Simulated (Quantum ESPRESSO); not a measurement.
# Ta: vibrational entropy S against temperature, fitted and tested on a withheld row

System: Ta, 1 Ta in the cell, space group Im-3m. Cell as run: a = 2.810, b = 2.810, c = 2.810 Å, angles 70.5, 109.5, 70.5°, 1 atoms. From the study “Ta (Im-3m): from the cell to the phonon bands”.

Method: DFT LDA, scalar-relativistic, plane waves, PseudoDojo norm-conserving pseudopotentials (Quantum ESPRESSO 7.5). Settings shared by all rows: cutoff 64 Ry, 16×16×16 k-mesh, Marzari-Vanderbilt occupations, smearing width 0.02 Ry, 4×4×4 q-mesh, acoustic sum rule “simple”, DOS mesh 20×20×20. These are harmonic frequencies at zero temperature: anharmonic shifts and linewidths and thermal expansion are left out. Spin-orbit coupling is left out, which can matter for the heavy elements here.

Harmonic thermodynamic functions per atom, summed over the density of states scaled to three modes an atom; melting is ignored.

The table, with one value held back:

| temperature (K) | vibrational entropy S (J/mol-atom/K) |
| --- | --- |
| 0 | 0.00 |
| 50 | 5.79 |
| 100 | 16.90 |
| 200 | 32.18 |
| 300 | 41.89 |
| 400 | 48.92 |
| 500 | 54.42 |
| 600 | ? |
| 700 | 62.76 |
| 800 | 66.08 |
| 900 | 69.00 |
| 1000 | 71.62 |

Fit the rows given and predict the vibrational entropy S at temperature = 600 K.

**Law.** At high temperature the harmonic entropy is S = 3R [ln(T/θ₀) + 1] + b/T², with kθ₀ the geometric mean of ħω, so S − 3R ln T is a straight line in 1/T² (3R = 24.943 J/(mol K), T in K). Only rows from 300 K up are used. In symbols, S − 3R ln T = c0 + c1 (10⁴/T²), with vibrational entropy S in J/mol-atom/K.

**Fit.** Least squares on 7 rows: the means are 0.0388556 for 10⁴/T² and -100.595 for S − 3R ln T; the sums about the means are Sxx = 0.00819644 and Sxy = 0.0240466. So c1 = Sxy/Sxx = 2.9338 and c0 = -100.595 − c1 × 0.0388556 = -100.709.

| temperature (K) | 10⁴/T² | S − 3R ln T | computed | fit | computed − fit |
| --- | --- | --- | --- | --- | --- |
| 300 | 0.11111 | -100.3817 | 41.89 | 41.889 | 0.001 |
| 400 | 0.0625 | -100.5275 | 48.92 | 48.922 | -0.002 |
| 500 | 0.04 | -100.5935 | 54.42 | 54.422 | -0.002 |
| 700 | 0.020408 | -100.6462 | 62.76 | 62.757 | 0.003 |
| 800 | 0.015625 | -100.6569 | 66.08 | 66.074 | 0.006 |
| 900 | 0.012346 | -100.6749 | 69.00 | 69.002 | -0.002 |
| 1000 | 0.01 | -100.6829 | 71.62 | 71.623 | -0.003 |

The intercept is 3R (1 − ln θ₀), so θ₀ = exp(1 − c0/3R) = 154 K, or 107 cm⁻¹.

**Prediction.** At temperature = 600 K, 10⁴/T² = 0.027778, the fit gives S − 3R ln T = -100.6275, so the law predicts 58.934 J/mol-atom/K. The computed value is 58.94 J/mol-atom/K, within one unit of its last digit of the prediction. The row lies between fitted rows, so this is an interpolation.

Wall times in the study that this comes from, which may hold more runs than are used here (LDA, Ta, 1 atom, k-mesh 16×16×16, cutoff 64 Ry), on shared hosts:

| program | run | q-mesh | hardware | wall time |
| --- | --- | --- | --- | --- |
| Quantum ESPRESSO's pw.x | SCF | – | 4 MPI ranks of Arm Neoverse V1 | 6.9 s |
| Quantum ESPRESSO's ph.x | phonons by linear response | 4×4×4 | 4 MPI ranks of Arm Neoverse V1 | 41 min |
| Quantum ESPRESSO's matdyn.x | phonon density of states | 4×4×4 | 1 thread of Arm Neoverse V1 | 3.5 s |

Each time is that of one step. Some steps read the files of earlier runs, which need not all be listed here.

[Hosts, paths, dates, database ids (printed as entryN), source tags and the programs' standing remarks are cut or masked in the printed files.]
